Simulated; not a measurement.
## H_i (bond centre, by O) (+1) in a 56-atom cell of NbPO5 (P4/nmm)

How does the lattice of NbPO5 (P4/nmm) respond to H_i (bond centre, by O) at charge +1, and which states lie at the filling edge? The model is a cell of 56 host atoms with 1 H put in.

Program: an electronic-structure code. Level of theory: plane-wave PAW DFT, PBEsol; relaxation and single points of a defect supercell at fixed charge in a uniform background. Results are calculated unless marked as measured.

**1. The starting structure**

The cell holds 57 atoms: 8 Nb, 8 P, 40 O and 1 H. Its edges and angles: a = 9.119 Å, b = 9.119 Å, c = 8.146 Å, α = 90.0°, β = 90.0°, γ = 90.0°. It derives from NbPO5 (space group P4/nmm). Nearest the centre at fractional (0.250, 0.250, 0.494): H57 at 0.00 Å, Nb3 at 0.85 Å, O41 at 0.92 Å, O19 at 2.26 Å, O9 at 2.26 Å, O17 at 2.26 Å, O11 at 2.26 Å, O13 at 3.16 Å. The cell carries charge +1.

Structure file:

```xyz
57
Lattice="6.4483 6.4483 0.0000 -6.4483 6.4483 0.0000 0.0000 0.0000 8.1461" Properties=species:S:1:pos:R:3 pbc="T T T"
Nb   -3.2242    6.4483    0.9018
Nb    3.2242    6.4483    0.9018
Nb    0.0000    3.2242    3.1712
Nb    0.0000    9.6725    3.1712
P     0.0000    0.0000    2.0365
P     0.0000    6.4483    2.0365
P    -3.2242    3.2242    2.0365
P     3.2242    3.2242    2.0365
O     0.0000    5.1904    2.9175
O     0.0000   11.6387    2.9175
O     0.0000    1.2580    2.9175
O     0.0000    7.7063    2.9175
O     0.0000    3.2242    0.8671
O     0.0000    9.6725    0.8671
O    -3.2242    6.4483    3.2059
O     3.2242    6.4483    3.2059
O    -1.9662    3.2242    2.9175
O    -1.9662    9.6725    2.9175
O     1.9662    3.2242    2.9175
O     1.9662    9.6725    2.9175
O    -5.1904    6.4483    1.1555
O     1.2580    6.4483    1.1555
O    -3.2242    8.4145    1.1555
O     3.2242    8.4145    1.1555
O    -3.2242    4.4821    1.1555
O     3.2242    4.4821    1.1555
O    -1.2580    6.4483    1.1555
O     5.1904    6.4483    1.1555
Nb   -3.2242    6.4483    4.9749
Nb    3.2242    6.4483    4.9749
Nb    0.0000    3.2242    7.2443
Nb    0.0000    9.6725    7.2443
P     0.0000    0.0000    6.1096
P     0.0000    6.4483    6.1096
P    -3.2242    3.2242    6.1096
P     3.2242    3.2242    6.1096
O     0.0000    5.1904    6.9906
O     0.0000   11.6387    6.9906
O     0.0000    1.2580    6.9906
O     0.0000    7.7063    6.9906
O     0.0000    3.2242    4.9402
O     0.0000    9.6725    4.9402
O    -3.2242    6.4483    7.2789
O     3.2242    6.4483    7.2789
O    -1.9662    3.2242    6.9906
O    -1.9662    9.6725    6.9906
O     1.9662    3.2242    6.9906
O     1.9662    9.6725    6.9906
O    -5.1904    6.4483    5.2285
O     1.2580    6.4483    5.2285
O    -3.2242    8.4145    5.2285
O     3.2242    8.4145    5.2285
O    -3.2242    4.4821    5.2285
O     3.2242    4.4821    5.2285
O    -1.2580    6.4483    5.2285
O     5.1904    6.4483    5.2285
H     0.0000    3.2242    4.0245
```

The host's dielectric constants go in as inputs: (4.22, 4.22, 4.06) for the electrons alone, (14.19, 14.19, 7.81) with the ions, from a response run on this crystal (DFPT, PBEsol) at that run's own cell.

The cell's shortest repeat is 8.1 Å.

**2. Geometry, PBEsol**

Each atom starts 0.05 Å or so off its site in a random direction: a symmetric start keeps its symmetry, and would miss off-centre moves and Jahn–Teller distortions. Forces are taken at the zone centre alone. The cell holds 1 electron fewer than the neutral one, with a uniform background that keeps it neutral on the whole.

The input, qp1.relax_smeared/input.yaml:

```yaml
crystal:
  lattice:
    - [6.44834444, 6.44834444, 0.0]
    - [-6.44834444, 6.44834444, 0.0]
    - [0.0, 0.0, 4.07303913]
  atoms:
    - { symbol: Nb, position: [0.25, 0.75, 0.22141388] }
    - { symbol: Nb, position: [0.75, 0.25, 0.22141388] }
    - { symbol: Nb, position: [0.25, 0.25, 0.77858612] }
    - { symbol: Nb, position: [0.75, 0.75, 0.77858612] }
    - { symbol: P, position: [0.0, 0.0, 0.5] }
    - { symbol: P, position: [0.5, 0.5, 0.5] }
    - { symbol: P, position: [0.0, 0.5, 0.5] }
    - { symbol: P, position: [0.5, 0.0, 0.5] }
    - { symbol: O, position: [0.40245816, 0.40245816, 0.71630464] }
    - { symbol: O, position: [0.90245816, 0.90245816, 0.71630464] }
    - { symbol: O, position: [0.09754184, 0.09754184, 0.71630464] }
    - { symbol: O, position: [0.59754184, 0.59754184, 0.71630464] }
    - { symbol: O, position: [0.25, 0.25, 0.21289883] }
    - { symbol: O, position: [0.75, 0.75, 0.21289883] }
    - { symbol: O, position: [0.25, 0.75, 0.78710117] }
    - { symbol: O, position: [0.75, 0.25, 0.78710117] }
    - { symbol: O, position: [0.09754184, 0.40245816, 0.71630464] }
    - { symbol: O, position: [0.59754184, 0.90245816, 0.71630464] }
    - { symbol: O, position: [0.40245816, 0.09754184, 0.71630464] }
    - { symbol: O, position: [0.90245816, 0.59754184, 0.71630464] }
    - { symbol: O, position: [0.09754184, 0.90245816, 0.28369536] }
    - { symbol: O, position: [0.59754184, 0.40245816, 0.28369536] }
    - { symbol: O, position: [0.40245816, 0.90245816, 0.28369536] }
    - { symbol: O, position: [0.90245816, 0.40245816, 0.28369536] }
    - { symbol: O, position: [0.09754184, 0.59754184, 0.28369536] }
    - { symbol: O, position: [0.59754184, 0.09754184, 0.28369536] }
    - { symbol: O, position: [0.40245816, 0.59754184, 0.28369536] }
    - { symbol: O, position: [0.90245816, 0.09754184, 0.28369536] }
  supercell: [1, 1, 2]
  defects: [{ interstitial: { symbol: H, position: [0.25, 0.25, 0.494039] } }]
total_charge: 1
basis:
  ecutwfc: 420
  xc_grid: 2
hamiltonian:
  xc: pbesol
kpoints:
  mp_grid: { grid: [1, 1, 1] }
scf:
  occupations: { method: fermi_dirac, width: 0.01 }
  max_iter: 60
output:
  forces: true
  charged_corrections: { epsilon: [4.22, 4.22, 4.06], static_epsilon: [14.19, 14.19, 7.81] }
relax:
  f_tol: 0.01
  max_steps: 80
  random_displacement: { amplitude: 0.05, seed: 7 }
checkpoint:
  write: "../qp1.relax_smeared.run"
  compress: false
  write_wavefunctions: true
  write_every: 100000
```

Started as:

```bash
dft run input.yaml --threads 4 --pin off --max-ram 7536MiB --backend cpu --events-out ev --progress --plain --runs-dir out
```

Numbers of over 12 decimals in the logs are rounded to 6 here.

The log of the run:

```text
[... repeated set-up lines and file paths are left out, and long positions are rounded to six places ...]
Engine: dft, x86_64-unknown-linux-gnu
Pseudopotentials: kind: paw
Pseudopotential: Nb, paw, valence charge 13, recommended cutoff 420 eV (normal), Nb.paw
Pseudopotential: P, paw, valence charge 5, recommended cutoff 420 eV (normal), P.paw
Pseudopotential: O, paw, valence charge 6, recommended cutoff 420 eV (normal), O.paw
Pseudopotential: H, paw, valence charge 1, recommended cutoff 420 eV (normal), H.paw
Functional definition: PBEsol
  exchange = pbesol_x
  correlation = pbesol_c
Crystal: 57 atoms, lattice volume = 677.447 Å³
Basis set: ecut = 420 eV, 13311 PW (Γ), exchange–correlation on 128×128×120 points (8 copies of the dense FFT grid, shifted against one another)
Bands: 249, of which v1, the nominal top of the filled ones, is band 192 counted from 1 (191 counted from 0)
Symmetry: 1 space group operations
k-points: 1
Non-local potential: Nb, projectors of the file, l = 0: 3, l = 1: 2, l = 2: 2, l = 3: 1
Non-local potential: P, projectors of the file, l = 0: 2, l = 1: 2, l = 2: 2
Non-local potential: O, projectors of the file, l = 0: 2, l = 1: 2, l = 2: 1
Non-local potential: H, projectors of the file, l = 0: 2, l = 1: 1
PAW form: soft (Blöchl's): semilocal exchange-correlation on the pseudo side does not see the compensation charge
PAW frozen core: Nb, regenerated for the run's functional, and the local potential with it (the file was generated under x = pbe(κ = 0.804, μ = 0.219515), c = pbe(β = 0.066725))
PAW frozen core: P, regenerated for the run's functional, and the local potential with it (the file was generated under x = pbe(κ = 0.804, μ = 0.219515), c = pbe(β = 0.066725))
PAW frozen core: O, regenerated for the run's functional, and the local potential with it (the file was generated under x = pbe(κ = 0.804, μ = 0.219515), c = pbe(β = 0.066725))
PAW one-centre angular grid: Nb, 590 points (default); XC on 64 Gauss nodes
PAW one-centre angular grid: P, 110 points (default); XC on 64 Gauss nodes
PAW one-centre angular grid: O, 110 points (default); XC on 64 Gauss nodes
PAW one-centre angular grid: H, 110 points (default); XC on 64 Gauss nodes
Initial density: superposition of atomic densities (neutral atoms scaled as one to the charged cell's electrons: chi_scale 0, normalization atom), corrected by the library's trained network
Initial wavefunctions: pseudopotential atomic-orbital guess
Functional: x = pbesol(κ = 0.804, μ = 0.123457), c = pbesol(β = 0.046)
SCF iter   1: F=—  HF=-64424.366041 eV  |F-HF|=—  |Δ(HF+E_count)|=         —  Δρ=1.81e-1  dr2=4.49e2  ethr=1.77e-3  ⟨swp⟩=8.0  Hψ=1288  notcnv=0  defer=37
preconditioner: auto → LDOS  [metal: Δε(μ)=0.016 eV  Ē_g=13.203 eV  σ=0.010 eV  W_gap=0.37  n_scr=162 (ndim 8)  ℏωp=25.4 eV  f_vac=0.089  D(μ)=86.06/eV (n_scr^D=1260)  β→1.0]
SCF iter   2: F=—  HF=-64379.023456 eV  |F-HF|=—  |Δ(HF+E_count)|=    4.53e1  Δρ=1.81e-1  dr2=1.02e2  ethr=1.77e-3  ⟨swp⟩=14.0  Hψ=1391  notcnv=0  defer=52
SCF iter   3: F=—  HF=-64358.657457 eV  |F-HF|=—  |Δ(HF+E_count)|=    2.04e1  Δρ=7.91e-2  dr2=2.87e1  ethr=1.77e-3  ⟨swp⟩=10.0  Hψ=799  notcnv=0  defer=50
SCF iter   4: F=—  HF=-64355.825074 eV  |F-HF|=—  |Δ(HF+E_count)|=    2.83e0  Δρ=3.06e-2  dr2=7.08e0  ethr=1.77e-3  ⟨swp⟩=6.0  Hψ=620  notcnv=0  defer=53
SCF iter   5: F=—  HF=-64355.198499 eV  |F-HF|=—  |Δ(HF+E_count)|=   6.27e-1  Δρ=1.61e-2  dr2=2.12e0  ethr=1.77e-3  ⟨swp⟩=7.0  Hψ=985  notcnv=0  defer=53
SCF iter   6: F=—  HF=-64354.915835 eV  |F-HF|=—  |Δ(HF+E_count)|=   2.83e-1  Δρ=5.93e-3  dr2=3.15e-1  ethr=5.53e-4  ⟨swp⟩=5.0  Hψ=393  notcnv=0  defer=53
SCF iter   7: F=—  HF=-64354.884926 eV  |F-HF|=—  |Δ(HF+E_count)|=   3.09e-2  Δρ=2.74e-3  dr2=6.44e-2  ethr=8.21e-5  ⟨swp⟩=5.0  Hψ=452  notcnv=0  defer=53
SCF iter   8: F=—  HF=-64354.889148 eV  |F-HF|=—  |Δ(HF+E_count)|=   4.22e-3  Δρ=1.71e-3  dr2=2.20e-2  ethr=1.68e-5  ⟨swp⟩=4.0  Hψ=391  notcnv=0  defer=53
SCF iter   9: F=—  HF=-64354.887715 eV  |F-HF|=—  |Δ(HF+E_count)|=   1.43e-3  Δρ=6.27e-4  dr2=2.76e-3  ethr=5.73e-6  ⟨swp⟩=5.0  Hψ=362  notcnv=0  defer=53
SCF iter  10: F=—  HF=-64354.888473 eV  |F-HF|=—  |Δ(HF+E_count)|=   7.58e-4  Δρ=3.31e-4  dr2=8.63e-4  ethr=7.19e-7  ⟨swp⟩=3.0  Hψ=372  notcnv=0  defer=53
SCF iter  11: F=—  HF=-64354.889901 eV  |F-HF|=—  |Δ(HF+E_count)|=   1.43e-3  Δρ=1.46e-4  dr2=1.55e-4  ethr=2.25e-7  ⟨swp⟩=2.0  Hψ=405  notcnv=0  defer=53
SCF iter  12: F=—  HF=-64354.889936 eV  |F-HF|=—  |Δ(HF+E_count)|=   3.46e-5  Δρ=5.72e-5  dr2=2.02e-5  ethr=4.04e-8  ⟨swp⟩=2.0  Hψ=348  notcnv=0  defer=53
SCF iter  13: F=—  HF=-64354.889953 eV  |F-HF|=—  |Δ(HF+E_count)|=   1.73e-5  Δρ=5.27e-5  dr2=2.11e-5  ethr=5.25e-9  ⟨swp⟩=3.0  Hψ=376  notcnv=0  defer=53
SCF iter  14: F=-64354.889951 eV  HF=-64354.889952 eV  |F-HF|=9.43e-7  |Δ(HF+E_count)|=   8.20e-7  Δρ=1.82e-5  dr2=2.19e-6  ethr=6.51e-10  ⟨swp⟩=3.0  Hψ=956  notcnv=0
SCF 1 converged in 14 iterations: F = -64354.889951 eV  dr2 = 2.19e-6
  greatest PAW one-centre occupation: 1.001 electrons in one spin orbital (limit 2), on the Nb atom at site 2 (counted from 0), in its partial waves of l = 1
relax step   1: F+E_penalty+E_count = -64354.88995125 eV  Δ(F+E_penalty+E_count) = +0.000e0 eV  max|allowed force component| = 8.336e1 eV/Å  Δτ_max = 0.0000 Å  (14 SCF iters, dr2 threshold 2.50e-6 eV, accepted)
[... the SCF cycles and remarks between the steps are left out from here to the last step ...]
relax step   2: F+E_penalty+E_count = -64370.62029399 eV  Δ(F+E_penalty+E_count) = -1.573e1 eV  max|allowed force component| = 1.588e1 eV/Å  Δτ_max = 0.1972 Å  (8 SCF iters, dr2 threshold 1.00e-4 eV, accepted)
relax step   3: F+E_penalty+E_count = -64373.54111826 eV  Δ(F+E_penalty+E_count) = -2.921e0 eV  max|allowed force component| = 7.892e0 eV/Å  Δτ_max = 0.1307 Å  (7 SCF iters, dr2 threshold 1.00e-4 eV, accepted)
relax step   4: F+E_penalty+E_count = -64375.45019600 eV  Δ(F+E_penalty+E_count) = -1.909e0 eV  max|allowed force component| = 5.289e0 eV/Å  Δτ_max = 0.2000 Å  (6 SCF iters, dr2 threshold 1.00e-4 eV, accepted)
relax step   5: F+E_penalty+E_count = -64376.71916141 eV  Δ(F+E_penalty+E_count) = -1.269e0 eV  max|allowed force component| = 3.517e0 eV/Å  Δτ_max = 0.1967 Å  (6 SCF iters, dr2 threshold 1.00e-4 eV, accepted)
relax step   6: F+E_penalty+E_count = -64377.37082914 eV  Δ(F+E_penalty+E_count) = -6.517e-1 eV  max|allowed force component| = 3.191e0 eV/Å  Δτ_max = 0.1949 Å  (6 SCF iters, dr2 threshold 1.00e-4 eV, accepted)
[...]
relax step  26: F+E_penalty+E_count = -64379.00963406 eV  Δ(F+E_penalty+E_count) = -4.466e-3 eV  max|allowed force component| = 1.159e-1 eV/Å  Δτ_max = 0.0315 Å  (5 SCF iters, dr2 threshold 2.13e-5 eV, accepted)
relax step  27: F+E_penalty+E_count = -64379.01266024 eV  Δ(F+E_penalty+E_count) = -3.026e-3 eV  max|allowed force component| = 4.447e-2 eV/Å  Δτ_max = 0.0171 Å  (5 SCF iters, dr2 threshold 8.46e-6 eV, accepted)
relax step  28: F+E_penalty+E_count = -64379.01564778 eV  Δ(F+E_penalty+E_count) = -2.988e-3 eV  max|allowed force component| = 7.367e-2 eV/Å  Δτ_max = 0.0297 Å  (8 SCF iters, dr2 threshold 2.91e-7 eV, accepted)
relax step  29: F+E_penalty+E_count = -64379.01975686 eV  Δ(F+E_penalty+E_count) = -4.109e-3 eV  max|allowed force component| = 6.587e-2 eV/Å  Δτ_max = 0.0293 Å  (7 SCF iters, dr2 threshold 7.99e-7 eV, accepted)
relax step  30: F+E_penalty+E_count = -64379.02151445 eV  Δ(F+E_penalty+E_count) = -1.758e-3 eV  max|allowed force component| = 1.589e-1 eV/Å  Δτ_max = 0.0436 Å  (7 SCF iters, dr2 threshold 3.47e-6 eV, accepted)
relax step  31: F+E_penalty+E_count = -64379.02836351 eV  Δ(F+E_penalty+E_count) = -6.849e-3 eV  max|allowed force component| = 1.018e-1 eV/Å  Δτ_max = 0.0308 Å  (6 SCF iters, dr2 threshold 2.02e-5 eV, accepted)
relax step  32: F+E_penalty+E_count = -64378.94362250 eV  Δ(F+E_penalty+E_count) = +8.474e-2 eV  max|allowed force component| = 7.163e-1 eV/Å  Δτ_max = 0.1978 Å  (8 SCF iters, dr2 threshold 4.25e-6 eV, rejected (line search))
relax step  33: F+E_penalty+E_count = -64379.03141188 eV  Δ(F+E_penalty+E_count) = -3.048e-3 eV  max|allowed force component| = 1.201e-1 eV/Å  Δτ_max = 0.0217 Å  (10 SCF iters, accepted)
relax step  34: F+E_penalty+E_count = -64379.03274587 eV  Δ(F+E_penalty+E_count) = -1.334e-3 eV  max|allowed force component| = 6.637e-2 eV/Å  Δτ_max = 0.0232 Å  (6 SCF iters, dr2 threshold 5.91e-6 eV, accepted)
relax step  35: F+E_penalty+E_count = -64379.03345360 eV  Δ(F+E_penalty+E_count) = -7.077e-4 eV  max|allowed force component| = 4.556e-2 eV/Å  Δτ_max = 0.0171 Å  (6 SCF iters, dr2 threshold 1.35e-6 eV, accepted)
relax step  36: F+E_penalty+E_count = -64379.03381108 eV  Δ(F+E_penalty+E_count) = -3.575e-4 eV  max|allowed force component| = 2.244e-2 eV/Å  Δτ_max = 0.0053 Å  (5 SCF iters, dr2 threshold 6.34e-7 eV, accepted)
relax step  37: F+E_penalty+E_count = -64379.03394686 eV  Δ(F+E_penalty+E_count) = -1.358e-4 eV  max|allowed force component| = 1.802e-2 eV/Å  Δτ_max = 0.0024 Å  (6 SCF iters, dr2 threshold 1.22e-7 eV, accepted)
relax step  38: F+E_penalty+E_count = -64379.03410001 eV  Δ(F+E_penalty+E_count) = -1.531e-4 eV  max|allowed force component| = 1.361e-2 eV/Å  Δτ_max = 0.0126 Å  (8 SCF iters, accepted)
relax step  39: F+E_penalty+E_count = -64379.03414677 eV  Δ(F+E_penalty+E_count) = -4.676e-5 eV  max|allowed force component| = 7.829e-3 eV/Å  Δτ_max = 0.0022 Å  (6 SCF iters, dr2 threshold 1.06e-7 eV, accepted)
iter 1 solved again at ethr=1.05e-11 eV; its pass at ethr=3.10e-3 eV (dr2=4.04e-8 eV) is discarded
SCF iter   1: F=—  HF=-64379.034177 eV  |F-HF|=—  |Δ(HF+E_count)|=         —  Δρ=3.42e-6  dr2=3.95e-8  ethr=1.05e-11  ⟨swp⟩=3.0  Hψ=886  notcnv=0  defer=49
SCF iter   2: F=-64379.034147 eV  HF=-64379.034147 eV  |F-HF|=8.05e-9  |Δ(HF+E_count)|=   2.99e-5  Δρ=2.11e-6  dr2=2.19e-8  ethr=1.03e-11  ⟨swp⟩=6.0  Hψ=918  notcnv=0
SCF 40 converged in 2 iterations: F = -64379.034147 eV  dr2 = 2.19e-8
relax step  40: F+E_penalty+E_count = -64379.03414677 eV  Δ(F+E_penalty+E_count) = +3.296e-9 eV  max|allowed force component| = 7.814e-3 eV/Å  Δτ_max = 0.0000 Å  (2 SCF iters, accepted)
NSCF: frozen V_eff on 1 k-points
the band table was solved once a step of the walk had ended and its energy, with any forces and stress, was formed, with the checks that follow a solve (1124 applications of the Hamiltonian). They found nothing against the state; [...]
SCF converged after 2 iterations
Free energy (F): -64379.034147 eV
Harris-Foulkes:  -64379.034147 eV  (|F-HF|=8.05e-9)
Internal energy: -64379.034147 eV  (E = F + TS)
E sigma→0 (E₀):  -64379.034147 eV
Fermi energy:    7.140820 eV
--- Per-component energies (eV) ---
  E_band       = -2425.945423
  E_kinetic    = 10810.190607
  E_local      = -25724.225650  (includes V_loc(G=0)·N_el)
  E_nonlocal   = 3108.984494
  E_hartree    = 8833.148198
  E_xc         = -4799.301414
  E_vxc        = -5924.944940  (∫ρ·V_xc dr)
  E_paw        = -34671.243757  (= ΣΔE_a)
  E_vpaw       = -2362.344738  (= ΣTr[D̂ρ^β])
  E_aug_tail   = 0.098212  (compensation charges beyond the density's cutoff)
  E_ewald      = -21939.974792
  E_core_change = 3.289956  (= ΣΔE_core)
  E_smearing   = -0.000000  (= −TS)
  E_closure    = 0.000000  (closes the sum)
  E_deformation_potential = 14.318199  (in the stress; not in F)
  Σ components = -64379.034147   (vs F -64379.034147, Δ=0.00e0)
--- Forces (eV/Å), atoms counted from 1 ---
  atom   1  Nb    -0.00016205     0.00084669     0.00074628
  atom   2  Nb     0.00437151     0.00042226    -0.00017985
  atom   3  Nb     0.00259898    -0.00620310     0.00417532
  [... 5 atoms left out ...]
  atom   9  O     -0.00055185     0.00148418     0.00076752
  [... 1 atom left out ...]
  atom  11  O     -0.00030826     0.00078690    -0.00060955
  [... 1 atom left out ...]
  atom  13  O     -0.00054757     0.00111650    -0.00257214
  [... 3 atoms left out ...]
  atom  17  O     -0.00024410     0.00078472    -0.00141273
  [... 1 atom left out ...]
  atom  19  O     -0.00297315     0.00019289     0.00154066
  [... 11 atoms left out ...]
  atom  31  Nb     0.00015129    -0.00653348     0.00080759
  [... 7 atoms left out ...]
  atom  39  O     -0.00091888     0.00340606    -0.00077433
  [... 1 atom left out ...]
  atom  41  O     -0.00037459     0.00158018    -0.00362354
  [... 15 atoms left out ...]
  atom  57  H      0.00133283     0.00108706     0.00102209
  max |Σ_I F_I| component: 1.07e-4 eV/Å
--- Charged-cell corrections in eV (Makov–Payne, q = +1.000 e, ε = [14.190, 14.190, 7.810]) ---
  F (periodic)     = -64379.034147  (uncorrected; the corrections below are reported, never added to it)
  E_corr1          = +0.197623  (monopole, q²α_M/2ε̄L, of the cell on which ε is isotropic)
  F Makov-Payne    = -64378.836524  (F + E_corr1; no measured alignment; for a localised charge, not one spread in a band: unchecked)
  no potential alignment in this run, which stands beside a crystal: run the host's input off dft write-host-input, and read the two finished runs by dft place-levels (neither reads a slab, a wire or a sheet, whose cell leaves a vacuum)
--- Band table (eV) ---
  k-point 0: bands = ["-49.5759", "-49.3892", "-48.8994", "-48.8795", [... 241 left out ...] "15.7500", "15.7874", "15.8061", "15.8329"]
--- Relaxed structure (40 steps of the walk, 37 accepted, 0 SCFs on fresh bases) ---
  F+E_penalty+E_count = -64379.03414677 eV   max|allowed force component| = 7.814e-3 eV/Å
  atoms:
    - { symbol: Nb, position: [0.250759, 0.750586, 0.106985] }
    - { symbol: Nb, position: [0.752061, 0.250781, 0.107023] }
    - { symbol: Nb, position: [0.256469, 0.251946, 0.365187] }
    [... 5 atoms left out ...]
    - { symbol: O, position: [0.398612, 0.408543, 0.356466] }
    [... 1 atom left out ...]
    - { symbol: O, position: [0.112866, 0.088023, 0.346145] }
    [... 1 atom left out ...]
    - { symbol: O, position: [0.242763, 0.249588, 0.111690] }
    [... 3 atoms left out ...]
    - { symbol: O, position: [0.094960, 0.396593, 0.348118] }
    [... 1 atom left out ...]
    - { symbol: O, position: [0.415356, 0.110055, 0.356987] }
    [... 11 atoms left out ...]
    - { symbol: Nb, position: [0.252144, 0.250342, 0.890812] }
    [... 7 atoms left out ...]
    - { symbol: O, position: [0.112615, 0.084879, 0.865961] }
    [... 1 atom left out ...]
    - { symbol: O, position: [0.204265, 0.240815, 0.596435] }
    [... 15 atoms left out ...]
    - { symbol: H, position: [0.098450, 0.211626, 0.604215] }
```

It took 2.3 min on 4 threads of Intel Xeon Platinum 8375C at 2.90GHz (Ice Lake), shared host; peak memory 1.1 GiB; 7.7 min of CPU time.

[end of part 1 of 2]

[Logs are printed without paths, hosts, clocks, repeated set-up lines and the standing remarks that a program may print on its own settings, such as how far it seeks lower states.]

[Hosts, paths, dates, database ids (printed as entryN), source tags and the programs' standing remarks are cut or masked in the printed files.]

[A defect's name tells the site on which it was built; relaxed atoms can leave that site.]

[For some hosts the program warned that the k-mesh of the response run may be too coarse for force constants and the static dielectric constant; such warnings are not shown here.]
